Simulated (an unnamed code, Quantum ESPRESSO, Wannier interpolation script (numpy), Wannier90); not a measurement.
# Spin Hall response of Tl, part 2 of 2

How well does Tl turn a charge current into a spin current?

unnamed code; PBE, plane waves, spinors with spin–orbit coupling; Wannier interpolation.

So far. Step 2 (Self-consistent run): The run, held to time reversal, converged; its Fermi energy lies at 10.30 eV on this program's zero.

## Step 5: A changed input

Level of this step: Wannier interpolation of PBE plane-wave DFT on spinors with spin-orbit coupling, PAW potentials; rigid bands, intrinsic parts (Wannier interpolation script (numpy)).

The frozen window is ended under the Fermi energy on purpose, to show what it protects.

Contents of berry.in:

```
seed = w
model = projections
fermi_energy = 10.29933
temperature = 100
threads = 2
electrons = 26
meshes = 25 25 15  55 55 33
reduce_mesh = true
outer_window = -3.35 25.91
subspace_iterations = 15
spread_steps = 150
start = atomic
broadening = 0.1
frozen_window = -3.35 8.80
bands_file = bands.tsv
path = 0 0 0  0.5 0 0  0.33333333 0.33333333 0  0 0 0  0 0 0.5  0.5 0 0.5
check_window = 1.5
```

The run is started by

```bash
> python berry.py berry.in
```

The program printed:

```text
Wannier interpolation of Berry-phase quantities

 bands 56, functions 36, k-points 75 (5 5 3), neighbours 8
 states in the outer window: 40 to 54; frozen: 24 to 26
 subspace: Omega_I = 34.3445 A^2 after 15 iterations; least singular value of the projections 3.14e-01; spread descent 150 steps; share on the trial orbitals 0.9970
 total spread 43.3622 A^2
   n      centre (A)                     spread (A^2)
   1    0.3954    2.5271    1.1537     1.4831
   2   -0.4203    2.4551    1.1233     1.4359
   3    2.1523    0.5389    3.8941     1.4368
   4    2.1225    0.5428    3.8490     1.4350
   5    0.0345    2.3079    1.8848     1.3952
   6   -0.1079    2.3195    1.9473     1.4439
[...]
sums are averaged over 48 operations of the point group (24 with time reversal)
 Fermi level of the model for 26 electrons at 100 K: 10.4006 eV (+101 meV from the typed one)

 bands on the path within 1.5 eV of the Fermi level: miss against the run's own, r.m.s. 129.9 meV, largest 340 meV (316 levels)
 model ready after 17 s

 anomalous Hall conductivity at the Fermi level (S/cm)
   mesh            T = 0: yz          zx          xy    |  T: yz          zx          xy       seconds   points summed
   25   25   15          0.0         0.0         0.0  |         0.0         0.0         0.0      11.9      9375
   55   55   33          0.0         0.0         0.0  |         0.0         0.0         0.0       9.1      7200
 mesh 25 25 15: spin Hall z:xy x:yz y:zx    -566.1    -881.9    -861.4; orbital     884.2    1080.3     988.2; Nernst   0.000   0.000   0.000
 mesh 55 55 33: spin Hall z:xy x:yz y:zx    -584.1    -855.3    -894.3; orbital     884.4    1060.8    1000.9; Nernst   0.000   0.000   0.000
 largest part removed by the averaging on the shifted mesh 25 25 15 (noise of model and mesh): ahc 9, shc 73, ohc 15

 at the Fermi level, T = 100 K: states below 25.996, density of states 0.750 /eV a cell
[...]
plasma energies xx yy zz (eV):    6.897    6.897    8.183
[...]
spin Hall conductivity ((hbar/e) S/cm); rows current, columns field
   x         0.0        0.0        0.0
             0.0        0.0     -855.3
             0.0      894.3        0.0
   y         0.0        0.0      855.3
             0.0        0.0        0.0
          -894.3        0.0        0.0
   z         0.0     -584.1        0.0
           584.1        0.0        0.0
             0.0        0.0        0.0
 orbital (atom-centred) Hall conductivity ((hbar/e) S/cm); rows current, columns field
   x         0.0        0.0        0.0
             0.0        0.0     1060.8
             0.0    -1000.9        0.0
   y         0.0        0.0    -1060.8
             0.0        0.0        0.0
          1000.9        0.0        0.0
   z         0.0      884.4        0.0
          -884.4        0.0        0.0
             0.0        0.0        0.0
[...]
done after 38 s
```

It took 38 s on 2 threads of Arm Neoverse V2, shared host; peak memory 0.41 GiB.

This step gave:

| Property | Result |
| --- | --- |
| gauge-invariant spread | 34.34 Å² |
| miss along the path near the Fermi energy, r.m.s. | 0.1299 eV |
| miss along the path near the Fermi energy, largest | 0.3401 eV |
| total spread | 43.36 Å² |

The miss along the path goes from 99 to 130 meV r.m.s. This model isn't held to the run's states at the Fermi energy, so its sums don't count.

## Step 6: Another try

One choice of the model is changed to see whether the results hang on it: a long subspace iteration.

Edit berry.in of step 5 so:

```diff
@@ -9,3 +9,3 @@
 outer_window = -3.35 25.91
-subspace_iterations = 15
+frozen_window = -3.35 13.30
 spread_steps = 150
@@ -13,3 +13,3 @@
 broadening = 0.1
-frozen_window = -3.35 8.80
+subspace_iterations = 120
 bands_file = bands.tsv
```

The run is started by

```bash
> python berry.py berry.in
```

The program printed:

```text
Wannier interpolation of Berry-phase quantities

 bands 56, functions 36, k-points 75 (5 5 3), neighbours 8
 states in the outer window: 40 to 54; frozen: 26 to 32
 subspace: Omega_I = 35.9381 A^2 after 26 iterations; least singular value of the projections 3.14e-01; spread descent 150 steps; share on the trial orbitals 0.9972
 total spread 45.2666 A^2
   n      centre (A)                     spread (A^2)
   1    0.3107    2.5361    1.1173     1.5761
   2   -0.2692    2.5267    1.1280     1.4747
   3    2.0073    0.4620    3.8960     1.5018
   4    1.9641    0.4754    3.8252     1.4760
   5    0.0778    2.3195    1.9173     1.4881
   6   -0.0775    2.3199    1.9145     1.4636
[...]
sums are averaged over 48 operations of the point group (24 with time reversal)
 Fermi level of the model for 26 electrons at 100 K: 10.2625 eV (-37 meV from the typed one)

 bands on the path within 1.5 eV of the Fermi level: miss against the run's own, r.m.s. 99.1 meV, largest 224 meV (317 levels)
 model ready after 18 s

 anomalous Hall conductivity at the Fermi level (S/cm)
   mesh            T = 0: yz          zx          xy    |  T: yz          zx          xy       seconds   points summed
   25   25   15          0.0         0.0         0.0  |         0.0         0.0         0.0      11.6      9375
   55   55   33          0.0         0.0         0.0  |         0.0         0.0         0.0       8.8      7200
 mesh 25 25 15: spin Hall z:xy x:yz y:zx    -557.5    -749.3    -771.3; orbital    1160.0    1222.0    1094.5; Nernst   0.000   0.000   0.000
 mesh 55 55 33: spin Hall z:xy x:yz y:zx    -565.8    -734.9    -821.5; orbital    1152.0    1203.6    1076.8; Nernst   0.000   0.000   0.000
 largest part removed by the averaging on the shifted mesh 25 25 15 (noise of model and mesh): ahc 6, shc 35, ohc 21

 at the Fermi level, T = 100 K: states below 25.990, density of states 0.822 /eV a cell
[...]
plasma energies xx yy zz (eV):    6.779    6.779    9.053
[...]
spin Hall conductivity ((hbar/e) S/cm); rows current, columns field
   x         0.0        0.0        0.0
             0.0        0.0     -734.9
             0.0      821.5        0.0
   y         0.0        0.0      734.9
             0.0        0.0        0.0
          -821.5        0.0        0.0
   z         0.0     -565.8        0.0
           565.8        0.0        0.0
             0.0        0.0        0.0
 orbital (atom-centred) Hall conductivity ((hbar/e) S/cm); rows current, columns field
   x         0.0        0.0        0.0
             0.0        0.0     1203.6
             0.0    -1076.8        0.0
   y         0.0        0.0    -1203.6
             0.0        0.0        0.0
          1076.8        0.0        0.0
   z         0.0     1152.0        0.0
         -1152.0        0.0        0.0
             0.0        0.0        0.0
[...]
done after 38 s
```

Run time: 39 s. Hardware: 2 threads; peak memory 0.41 GiB.

Numbers from this step:

```yaml
gauge_invariant_spread: 35.94 Å²
miss_along_the_path_near_the_fermi_energy_r_m_s: 0.09910 eV
miss_along_the_path_near_the_fermi_energy_largest: 0.2242 eV
total_spread: 45.27 Å²
```

The miss along the path goes from 99 to 99 meV r.m.s. That is beyond the limits, so its sums don't count.

## Step 7: Summary of results

```yaml
hall_conductivities: none obtained
```

**Reading.** No Hall value is taken from this chain: the model missed its limits, as told above.

[Logs and program files are shortened in this print: banners, set-up blocks, solver, clock and traceback lines can be left out without a mark of their own.]

[Logs are printed without paths, hosts, clocks, repeated set-up lines and the standing remarks that a program may print on its own settings, such as how far it seeks lower states.]

[Hosts, paths, dates, database ids (printed as entryN), source tags and the programs' standing remarks are cut or masked in the printed files.]

[Where a cell is said to come from a database of computed structures, the database is the Materials Project.]

[Lattice constants of own cells that a recipe calls measured were typed without a cited source.]

[This study's Quantum ESPRESSO runs used version 7.5.]
